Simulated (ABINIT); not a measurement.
# Excitons of MgH2 (P4_2/mnm): kernels and approximations, part 2 of 3

Aim: the absorption spectrum of MgH2 (P4_2/mnm) with electron-hole interaction, and what each part of the kernel does.

ABINIT 10.8.3; PBE and many-body steps on it, plane waves. Known limits of the many-body steps: not at the basis limit; coarse k mesh; bindings not settled in the k mesh.

So far. Step 4 (Self-energy, 4×4×4 mesh, 97 bands, screening to 119.7 …): The gap on the mesh goes from 3.90 eV to 5.87 eV, a correction of +1.97 eV. Step 5 (Excitons): The lowest state lies at 5.919 eV, 0.719 eV under the direct gap.

## 6. Triplet (no exchange term)

Level of this step: Bethe-Salpeter equation on PBE with a scissors shift, plane waves, norm-conserving pseudopotentials (ABINIT).

run.abi reads:

```
acell 3*1.0 Angstrom
rprim 
  4.516800000000 0.000000000000 0.000000000000
  0.000000000000 4.516800000000 0.000000000000
  0.000000000000 0.000000000000 3.020500000000
ntypat 2
znucl 12 1
natom 6
typat 1 1 2 2 2 2
xred 
  0.000000000000 0.000000000000 0.000000000000
  0.500000000000 0.500000000000 0.500000000000
  0.306000000000 0.306000000000 0.000000000000
  0.194000000000 0.806000000000 0.500000000000
  0.694000000000 0.694000000000 0.000000000000
  0.806000000000 0.194000000000 0.500000000000
pp_dirpath "pseudos"
pseudos "Mg.upf, H.upf"
ecut 38
ngkpt 4 4 4
nshiftk 1
shiftk 0 0 0
kptopt 1
chksymbreak 0
istwfk *1
occopt 1
irdwfk 1
optdriver 99
bs_calctype 1
mbpt_sciss 1.973 eV
bs_loband 9
nband 16
bs_exchange_term 0
bs_coulomb_term 11
bs_coupling 0
bs_algorithm 1
bs_freq_mesh 0 11 0.1 eV
zcut 0.15 eV
ecuteps 4
ecutwfn 19
inclvkb 2
irdscr 1
indata_prefix "in"
outdata_prefix "out"
tmpdata_prefix "tmp"
```

On the command line:

```bash
OMP_NUM_THREADS=1 mpirun -n 8 abinit run.abi > log
```

Numbers of over 12 decimals in the logs are rounded to 6 here.

Output:

```text
.Version 10.8.3 of ABINIT. v10.8.2 released Aug 2026.

 Symmetries : space group P4_2/m n m (#136); Bravais tP (primitive tetrag.)
[... echo of the input left out ...]
== DATASET  1 ==================================================================
-   mpi_nproc: 8, omp_nthreads: 1 (-1 if OMP is not activated)

--- !DatasetInfo
iteration_state: {dtset: 1, }
dimensions: {natom: 6, nkpt: 18, mband: 16, nsppol: 1, nspinor: 1, nspden: 1, mpw: 1663, }
cutoff_energies: {ecut:  19.0, pawecutdg:  -1.0, }
electrons: {nelect:   2.40000000E+01, charge:   0.00000000E+00, occopt:   1.00000000E+00, tsmear:   1.00000000E-02, }

 Exciton: Calculation of dielectric properties by solving the Bethe-Salpeter equation
 in frequency domain and reciprocal space on a transitions basis set.
 Based on a program developed by L. Reining, V. Olevano, F. Sottile,
 S. Albrecht, and G. Onida. Incorporated in ABINIT by M. Giantomassi.

.Using double precision arithmetic ; gwpc =  8

[... cell and pseudopotentials left out ...]
--------------------------------------------------------------------------------

 ==== K-mesh for the wavefunctions ====
 Number of points in the irreducible wedge :    18
[... list of points left out ...]
 Together with 16 symmetry operations and time-reversal symmetry
 yields    64 points in the full Brillouin Zone.

 ==== Q-mesh for the screening function ====
 Number of points in the irreducible wedge :    18
[... list of points left out ...]
 Together with 16 symmetry operations and time-reversal symmetry
 yields    64 points in the full Brillouin Zone.

 vcoul_init : cutoff-mode = AUXILIARY_FUNCTION
 q-points for optical limit:   1
     1)      0.000010    0.000020    0.000030
 setmesh: FFT mesh size selected  =    30x   30x   20
[...]
average of density, n =  0.057499
 r_s =    1.6072
 omega_plasma =   23.1306 [eV]

. Writing resonant excitonic Hamiltonian on file out_BSR; file size=   0.01 [Gb].
 Direct diagonalization of the resonant excitonic Hamiltonian, Matrix size= 1024
. Using LAPACK sequential version.
 Excitonic eigenvalues in eV up to n=   32
   5.83611   5.87563   5.94781   5.96757   5.97506   5.97906   5.98464   6.02744
   6.09116   6.09776   6.12580   6.12966   6.17453   6.18755   6.18969   6.19965
   6.31734   6.33643   6.35401   6.37280   6.50516   6.50925   6.51850   6.52448
   6.53502   6.53735   6.53837   6.54969   6.55168   6.55435   6.56389   6.56790

 First excitonic eigenvalue=    5.84 [eV]
 Last  excitonic eigenvalue=   17.46 [eV]

 GW  direct gap       6.64  0.00 [eV]
 EXC direct gap       5.84  0.00 [eV]
 EXC binding energy   0.80  0.00 [eV]

 Excitonic eigenvalues up to the GW energy gap [eV]
  1 (  5.84  0.00)
  2 (  5.88  0.00)
  3 (  5.95  0.00)
[...]
36 (  6.59  0.00)
 37 (  6.60  0.00)

 Macroscopic dielectric function:
 omega [eV] <KS_RPA_nlf>  <GW_RPA_nlf>  <BSE>
   0.0000   3.7423   0.0000   3.0964   0.0000   3.6206   0.0000
   0.1000   3.7430   0.0021   3.0967   0.0009   3.6212   0.0017
   0.2000   3.7451   0.0042   3.0976   0.0018   3.6229   0.0035
[...]
0.8000   3.7876   0.0173   3.1158   0.0074   3.6584   0.0144
   0.9000   3.7999   0.0197   3.1211   0.0083   3.6686   0.0163

 Writing KS-RPA macroscopic dielectric function without local fields to file: out_RPA_NLF_MDF
 Writing GW-RPA macroscopic dielectric function without local fields to file: out_GW_NLF_MDF
 Writing EXC Macroscopic dielectric function to file: out_EXC_MDF

== END DATASET(S) ==============================================================
================================================================================

 -outvars: echo values of variables after computation  --------
           etotal      0.0000000000E+00
            nband          16
             nkpt          18
          spgroup         136
 [... the other variables as echoed above ...]

 Calculation completed.
```

Wall time 40 s (8 MPI ranks of Arm Neoverse N1, shared host); peak memory 0.99 GiB.

The lowest triplet lies at 5.836 eV; without spin-orbit coupling triplets are dark, so no spectrum is read.

## 7. Beyond Tamm-Dancoff

run.abi: that of step 6 with these lines changed.

```diff
@@ -32,5 +32,5 @@
 nband 16
-bs_exchange_term 0
+bs_exchange_term 1
 bs_coulomb_term 11
-bs_coupling 0
+bs_coupling 1
 bs_algorithm 1
```

Output:

```text
.Version 10.8.3 of ABINIT. v10.8.2 released Aug 2026.

 Symmetries : space group P4_2/m n m (#136); Bravais tP (primitive tetrag.)
[... echo of the input left out ...]
== DATASET  1 ==================================================================
-   mpi_nproc: 8, omp_nthreads: 1 (-1 if OMP is not activated)

--- !DatasetInfo
iteration_state: {dtset: 1, }
dimensions: {natom: 6, nkpt: 18, mband: 16, nsppol: 1, nspinor: 1, nspden: 1, mpw: 1663, }
cutoff_energies: {ecut:  19.0, pawecutdg:  -1.0, }
electrons: {nelect:   2.40000000E+01, charge:   0.00000000E+00, occopt:   1.00000000E+00, tsmear:   1.00000000E-02, }

 Exciton: Calculation of dielectric properties by solving the Bethe-Salpeter equation
 in frequency domain and reciprocal space on a transitions basis set.
 Based on a program developed by L. Reining, V. Olevano, F. Sottile,
 S. Albrecht, and G. Onida. Incorporated in ABINIT by M. Giantomassi.

.Using double precision arithmetic ; gwpc =  8

[... cell and pseudopotentials left out ...]
--------------------------------------------------------------------------------

 ==== K-mesh for the wavefunctions ====
 Number of points in the irreducible wedge :    18
[... list of points left out ...]
 Together with 16 symmetry operations and time-reversal symmetry
 yields    64 points in the full Brillouin Zone.

 ==== Q-mesh for the screening function ====
 Number of points in the irreducible wedge :    18
[... list of points left out ...]
 Together with 16 symmetry operations and time-reversal symmetry
 yields    64 points in the full Brillouin Zone.

 vcoul_init : cutoff-mode = AUXILIARY_FUNCTION
 q-points for optical limit:   1
     1)      0.000010    0.000020    0.000030
 setmesh: FFT mesh size selected  =    30x   30x   20
[...]
q = (  0.000000  0.000000  0.908443) [r.l.u.]
 q = (  1.358469  0.000000  0.000000) [r.l.u.]
 q = (  0.000000  1.358469  0.000000) [r.l.u.]
 q = (  0.000000  0.000000  0.908443) [r.l.u.]
 Number of electrons calculated from density =   23.9111; Expected =   24.0000
 average of density, n =  0.057499
 r_s =    1.6072
 omega_plasma =   23.1306 [eV]

. Writing resonant excitonic Hamiltonian on file out_BSR; file size=   0.01 [Gb].
. Writing coupling excitonic Hamiltonian on file out_BSC; file size=   0.01 [Gb].
. Direct diagonalization of the full excitonic Hamiltonian, Matrix size= 2048
. Using LAPACK sequential version to solve FHv = ev with H positive definite.
 First excitonic eigenvalue:    5.92 [eV].
 Last  excitonic eigenvalue:   17.46 [eV].

 GW  direct gap       6.64  0.00 [eV]
 EXC direct gap       5.92  0.00 [eV]
 EXC binding energy   0.72  0.00 [eV]

 Excitonic eigenvalues up to the GW energy gap [eV]
*** (  5.92  0.00)
*** (  5.95  0.00)
*** (  6.00  0.00)
[...]
*** (  6.60  0.00)
*** (  6.60  0.00)

 Macroscopic dielectric function:
 omega [eV] <KS_RPA_nlf>  <GW_RPA_nlf>  <BSE>
   0.0000   3.7423   0.0000   3.0964   0.0000   3.4387  -0.0000
   0.1000   3.7430   0.0021   3.0967   0.0009   3.4391   0.0015
   0.2000   3.7451   0.0042   3.0976   0.0018   3.4406   0.0030
[...]
0.8000   3.7876   0.0173   3.1158   0.0074   3.4706   0.0122
   0.9000   3.7999   0.0197   3.1211   0.0083   3.4792   0.0138

 Writing KS-RPA macroscopic dielectric function without local fields to file: out_RPA_NLF_MDF
 Writing GW-RPA macroscopic dielectric function without local fields to file: out_GW_NLF_MDF
 Writing EXC Macroscopic dielectric function to file: out_EXC_MDF

== END DATASET(S) ==============================================================
================================================================================

 -outvars: echo values of variables after computation  --------
           etotal      0.0000000000E+00
            nband          16
             nkpt          18
          spgroup         136
 [... the other variables as echoed above ...]

 Calculation completed.
```

Wall time 2.2 min (8 MPI ranks); peak memory 0.99 GiB.

Numbers from this step:

| Item | Value |
| --- | --- |
| direct gap of the transition levels | 6.638 eV |
| transitions in the window | 1024 |
| lowest state | 5.92 eV |
| binding of the lowest state below the direct gap | 0.7184 eV |
| Coulomb term of one mesh cell | 0.7083 eV |

The binding is 1.0 times the screened Coulomb term of one mesh cell (0.71 eV), so it is not shown settled.

The lowest state lies at 5.920 eV, 0.718 eV under the direct gap.

## 8. Dielectric constant by perturbation theory

ε∞ sets how strongly the crystal screens. Perturbation theory gives it with local fields and without a sum over empty bands.

This step: DFT, PBE, linear response to an electric field, plane waves, norm-conserving pseudopotentials.

run.abi: that of step 7 with these lines changed.

```diff
@@ -19,25 +19,31 @@
 ecut 38
-ngkpt 4 4 4
+ngkpt 6 6 8
 nshiftk 1
-shiftk 0 0 0
-kptopt 1
+shiftk 0.5 0.5 0.5
 chksymbreak 0
+ndtset 3
+nband 12
+occopt 1
 istwfk *1
-occopt 1
-irdwfk 1
-optdriver 99
-bs_calctype 1
-mbpt_sciss 1.973 eV
-bs_loband 9
-nband 16
-bs_exchange_term 1
-bs_coulomb_term 11
-bs_coupling 1
-bs_algorithm 1
-bs_freq_mesh 0 11 0.1 eV
-zcut 0.15 eV
-ecuteps 4
-ecutwfn 19
-inclvkb 2
-irdscr 1
+nstep 60
+tolwfr1 1e-18
+iscf2 -3
+rfelfd2 2
+kptopt2 2
+getwfk2 1
+tolwfr2 1e-18
+rfelfd3 3
+kptopt3 2
+getwfk3 1
+getddk3 2
+tolvrs3 1e-08
+rfdir 1 1 1
+nqpt2 1
+nqpt3 1
+qpt 0 0 0
+prtwf3 0
+prtden 0
+optforces1 0
+optstress1 0
+kptopt1 1
 indata_prefix "in"
```

Output:

```text
.Version 10.8.3 of ABINIT. v10.8.2 released Aug 2026.

 DATASET    1 : space group P4_2/m n m (#136); Bravais tP (primitive tetrag.)
[... echo of the input left out ...]
== DATASET  1 ==================================================================
-   mpi_nproc: 8, omp_nthreads: 1 (-1 if OMP is not activated)

--- !DatasetInfo
iteration_state: {dtset: 1, }
dimensions: {natom: 6, nkpt: 24, mband: 12, nsppol: 1, nspinor: 1, nspden: 1, mpw: 4671, }
cutoff_energies: {ecut:  38.0, pawecutdg:  -1.0, }
[...]
(from electric field response)
   if specified in the inputs, charge neutrality has been imposed
     j1       j2             matrix element
  dir pert dir pert     real part    imaginary part

[...]
2    6   3    8         0.0000000000         0.0000000000
   3    6   3    8        -0.9886703344         0.0000000000

== END DATASET(S) ==============================================================
================================================================================

 -outvars: echo values of variables after computation  --------
          spgroup         136
 [... the other variables as echoed above ...]

 Calculation completed.
```

Run time: 2.6 min. Hardware: 8 MPI ranks; peak memory 1 GiB; 21 min of CPU time.

The field response gives a mean ε∞ of 3.98, which the model screening below takes as its input.

## 9. Model screening

This step: Bethe-Salpeter equation on PBE with a scissors shift, plane waves, norm-conserving pseudopotentials.

run.abi: that of step 8 with these lines changed.

```diff
@@ -19,31 +19,28 @@
 ecut 38
-ngkpt 6 6 8
+ngkpt 4 4 4
 nshiftk 1
-shiftk 0.5 0.5 0.5
+shiftk 0 0 0
+kptopt 1
 chksymbreak 0
-ndtset 3
-nband 12
+istwfk *1
 occopt 1
-istwfk *1
-nstep 60
-tolwfr1 1e-18
-iscf2 -3
-rfelfd2 2
-kptopt2 2
-getwfk2 1
-tolwfr2 1e-18
-rfelfd3 3
-kptopt3 2
-getwfk3 1
-getddk3 2
-tolvrs3 1e-08
-rfdir 1 1 1
-nqpt2 1
-nqpt3 1
-qpt 0 0 0
-prtwf3 0
-prtden 0
-optforces1 0
-optstress1 0
-kptopt1 1
+irdwfk 1
+optdriver 99
+bs_calctype 1
+mbpt_sciss 1.973 eV
+bs_loband 9
+nband 18
+bs_exchange_term 1
+bs_coulomb_term 21
+bs_coupling 0
+bs_algorithm 2
+bs_freq_mesh 0 13 0.1 eV
+zcut 0.15 eV
+ecuteps 4
+ecutwfn 19
+inclvkb 2
+mdf_epsinf 3.98
+irdden 1
+bs_haydock_niter 300
+bs_haydock_tol -0.02 0
 indata_prefix "in"
```

Output:

```text
.Version 10.8.3 of ABINIT. v10.8.2 released Aug 2026.

 Symmetries : space group P4_2/m n m (#136); Bravais tP (primitive tetrag.)
[... echo of the input left out ...]
== DATASET  1 ==================================================================
-   mpi_nproc: 8, omp_nthreads: 1 (-1 if OMP is not activated)

--- !DatasetInfo
iteration_state: {dtset: 1, }
dimensions: {natom: 6, nkpt: 18, mband: 18, nsppol: 1, nspinor: 1, nspden: 1, mpw: 1663, }
cutoff_energies: {ecut:  19.0, pawecutdg:  -1.0, }
[...]
0.1000   3.9003   0.0021   3.2287   0.0009   3.5928   0.0015
   0.2000   3.9025   0.0043   3.2296   0.0019   3.5943   0.0029
[...]
0.8000   3.9459   0.0177   3.2484   0.0076   3.6239   0.0120
   0.9000   3.9585   0.0201   3.2538   0.0086   3.6324   0.0136

== END DATASET(S) ==============================================================
================================================================================

 -outvars: echo values of variables after computation  --------
           etotal      0.0000000000E+00
            nband          18
             nkpt          18
          spgroup         136
 [... the other variables as echoed above ...]

 Calculation completed.
```

Elapsed: 65 s, on 8 MPI ranks; peak memory 1 GiB; 8.5 min of CPU time.

This step gave:

```yaml
direct_gap_of_the_transition_levels: 6.638 eV
transitions_in_the_window: 1536
coulomb_term_of_one_mesh_cell: 0.6506 eV
```

## 10. Empty states on the mesh, 4×4×6 mesh, 30 bands

This step: DFT, PBE, plane waves, norm-conserving pseudopotentials.

run.abi: that of step 9 with these lines changed.

```diff
@@ -19,28 +19,15 @@
 ecut 38
-ngkpt 4 4 4
+ngkpt 4 4 6
 nshiftk 1
-shiftk 0 0 0
-kptopt 1
+shiftk 0.11 0.21 0.31
+kptopt 3
 chksymbreak 0
+iscf -2
+irdden 1
 istwfk *1
-occopt 1
-irdwfk 1
-optdriver 99
-bs_calctype 1
-mbpt_sciss 1.973 eV
-bs_loband 9
-nband 18
-bs_exchange_term 1
-bs_coulomb_term 21
-bs_coupling 0
-bs_algorithm 2
-bs_freq_mesh 0 13 0.1 eV
-zcut 0.15 eV
-ecuteps 4
-ecutwfn 19
-inclvkb 2
-mdf_epsinf 3.98
-irdden 1
-bs_haydock_niter 300
-bs_haydock_tol -0.02 0
+nband 30
+nbdbuf 4
+tolwfr 1e-09
+nstep 60
+prtvol 0
 indata_prefix "in"
```

Output:

```text
.Version 10.8.3 of ABINIT. v10.8.2 released Aug 2026.

 Symmetries : space group P4_2/m n m (#136); Bravais tP (primitive tetrag.)
[... echo of the input left out ...]
== DATASET  1 ==================================================================
-   mpi_nproc: 8, omp_nthreads: 1 (-1 if OMP is not activated)

--- !DatasetInfo
iteration_state: {dtset: 1, }
dimensions: {natom: 6, nkpt: 96, mband: 30, nsppol: 1, nspinor: 1, nspden: 1, mpw: 4674, }
cutoff_energies: {ecut:  38.0, pawecutdg:  -1.0, }
[...]
-0.21691   -0.04018   -0.03540    0.00236    0.19544    0.20471    0.34393    0.35343
   0.39843    0.42851    0.50465    0.53441    0.53732    0.59676    0.64074    0.65388
   0.66103    0.72705    0.77028    0.80665    0.82022    0.83053
 prteigrs : prtvol=0 or 1, do not print more k-points.

== END DATASET(S) ==============================================================
================================================================================

 -outvars: echo values of variables after computation  --------
            nband          30
             nkpt          96
          spgroup         136
 [... the other variables as echoed above ...]

 Calculation completed.
```

The job ended after 35 s (8 MPI ranks; peak memory 0.68 GiB; 4.6 min of CPU time).

Numbers from this step:

| Property | Result |
| --- | --- |
| gap | 3.948 eV |
| k of the valence top | -0.2225, 0.0525, 0.0517 |
| k of the conduction bottom | -0.4725, -0.4475, -0.4483 |
| least direct gap | 4.726 eV |
| k points computed | 96 |
| lowest point of the top converged band, above the valence top | 16.36 eV |

On this mesh the gap is 3.948 eV.

## 11. Denser, shifted k mesh (4×4×6)

This step: Bethe-Salpeter equation on PBE with a scissors shift, plane waves, norm-conserving pseudopotentials.

run.abi: that of step 10 with these lines changed.

```diff
@@ -24,10 +24,23 @@
 chksymbreak 0
-iscf -2
+istwfk *1
+occopt 1
+irdwfk 1
+optdriver 99
+bs_calctype 1
+mbpt_sciss 1.973 eV
+bs_loband 9
+nband 18
+bs_exchange_term 1
+bs_coulomb_term 21
+bs_coupling 0
+bs_algorithm 2
+bs_freq_mesh 0 13 0.1 eV
+zcut 0.15 eV
+ecuteps 3
+ecutwfn 19
+inclvkb 2
+mdf_epsinf 3.98
 irdden 1
-istwfk *1
-nband 30
-nbdbuf 4
-tolwfr 1e-09
-nstep 60
-prtvol 0
+bs_haydock_niter 300
+bs_haydock_tol -0.02 0
 indata_prefix "in"
```

Output:

```text
.Version 10.8.3 of ABINIT. v10.8.2 released Aug 2026.

 Symmetries : space group P4_2/m n m (#136); Bravais tP (primitive tetrag.)
[... echo of the input left out ...]
== DATASET  1 ==================================================================
-   mpi_nproc: 8, omp_nthreads: 1 (-1 if OMP is not activated)

--- !DatasetInfo
iteration_state: {dtset: 1, }
dimensions: {natom: 6, nkpt: 96, mband: 18, nsppol: 1, nspinor: 1, nspden: 1, mpw: 1663, }
cutoff_energies: {ecut:  19.0, pawecutdg:  -1.0, }
[...]
0.1000   3.9019   0.0021   3.2307   0.0009   3.7253   0.0017
   0.2000   3.9040   0.0043   3.2316   0.0019   3.7270   0.0034
[...]
0.8000   3.9473   0.0176   3.2503   0.0076   3.7609   0.0138
   0.9000   3.9598   0.0200   3.2557   0.0086   3.7706   0.0156

== END DATASET(S) ==============================================================
================================================================================

 -outvars: echo values of variables after computation  --------
           etotal      0.0000000000E+00
            nband          18
             nkpt          96
          spgroup         136
 [... the other variables as echoed above ...]

 Calculation completed.
```

It took 2.3 min on 8 MPI ranks; peak memory 2.6 GiB.

This step gave:

| Quantity | Value |
| --- | --- |
| direct gap of the transition levels | 6.698 eV |
| transitions in the window | 2304 |
| Coulomb term of one mesh cell | 0.5684 eV |

## 12. Empty states on the mesh, 6×6×8 mesh, 30 bands

This step: DFT, PBE, plane waves, norm-conserving pseudopotentials.

run.abi: that of step 11 with these lines changed.

```diff
@@ -19,3 +19,3 @@
 ecut 38
-ngkpt 4 4 6
+ngkpt 6 6 8
 nshiftk 1
@@ -24,23 +24,10 @@
 chksymbreak 0
+iscf -2
+irdden 1
 istwfk *1
-occopt 1
-irdwfk 1
-optdriver 99
-bs_calctype 1
-mbpt_sciss 1.973 eV
-bs_loband 9
-nband 18
-bs_exchange_term 1
-bs_coulomb_term 21
-bs_coupling 0
-bs_algorithm 2
-bs_freq_mesh 0 13 0.1 eV
-zcut 0.15 eV
-ecuteps 3
-ecutwfn 19
-inclvkb 2
-mdf_epsinf 3.98
-irdden 1
-bs_haydock_niter 300
-bs_haydock_tol -0.02 0
+nband 30
+nbdbuf 4
+tolwfr 1e-09
+nstep 60
+prtvol 0
 indata_prefix "in"
```

Output:

```text
.Version 10.8.3 of ABINIT. v10.8.2 released Aug 2026.

 Symmetries : space group P4_2/m n m (#136); Bravais tP (primitive tetrag.)
[... echo of the input left out ...]
== DATASET  1 ==================================================================
-   mpi_nproc: 8, omp_nthreads: 1 (-1 if OMP is not activated)

--- !DatasetInfo
iteration_state: {dtset: 1, }
dimensions: {natom: 6, nkpt: 288, mband: 30, nsppol: 1, nspinor: 1, nspden: 1, mpw: 4679, }
cutoff_energies: {ecut:  38.0, pawecutdg:  -1.0, }
[...]
-0.21803   -0.03785   -0.03558    0.00043    0.19342    0.20426    0.34807    0.35259
   0.40741    0.42368    0.49130    0.54672    0.54802    0.60222    0.63756    0.64271
   0.65525    0.73830    0.76322    0.81396    0.83273    0.83722
 prteigrs : prtvol=0 or 1, do not print more k-points.

== END DATASET(S) ==============================================================
================================================================================

 -outvars: echo values of variables after computation  --------
            nband          30
             nkpt         288
          spgroup         136
 [... the other variables as echoed above ...]

 Calculation completed.
```

Elapsed: 99 s, on 8 MPI ranks; peak memory 1.1 GiB; 13 min of CPU time.

Numbers from this step:

| Item | Value |
| --- | --- |
| gap | 3.790 eV |
| k of the valence top | 0.185, -0.1317, -0.0862 |
| k of the conduction bottom | 0.3517, 0.3683, -0.4612 |
| least direct gap | 4.609 eV |
| k points computed | 288 |
| lowest point of the top converged band, above the valence top | 16.06 eV |

On this mesh the gap is 3.790 eV.

[end of part 2 of 3]

[Paths, hosts, dates, memory and timing lines, banners, echoed tables and standing remarks are left out of the program output.]

[Logs are printed without paths, hosts, clocks, repeated set-up lines and the standing remarks that a program may print on its own settings, such as how far it seeks lower states.]

[Runs of the session that timed out or met a known fault of the program may be left out.]

[Hosts, paths, dates, database ids (printed as entryN), source tags and the programs' standing remarks are cut or masked in the printed files.]

[G0W0 gaps are taken among the corrected bands and points alone; a level outside them can change the order at an edge.]

[Where the unnamed code stands beside ABINIT at settings called matched, ABINIT's density can come from a denser mesh and the files from another edition; pairs whose starting gaps differed by over 0.03 eV were left out, so agreement reads better than it is.]
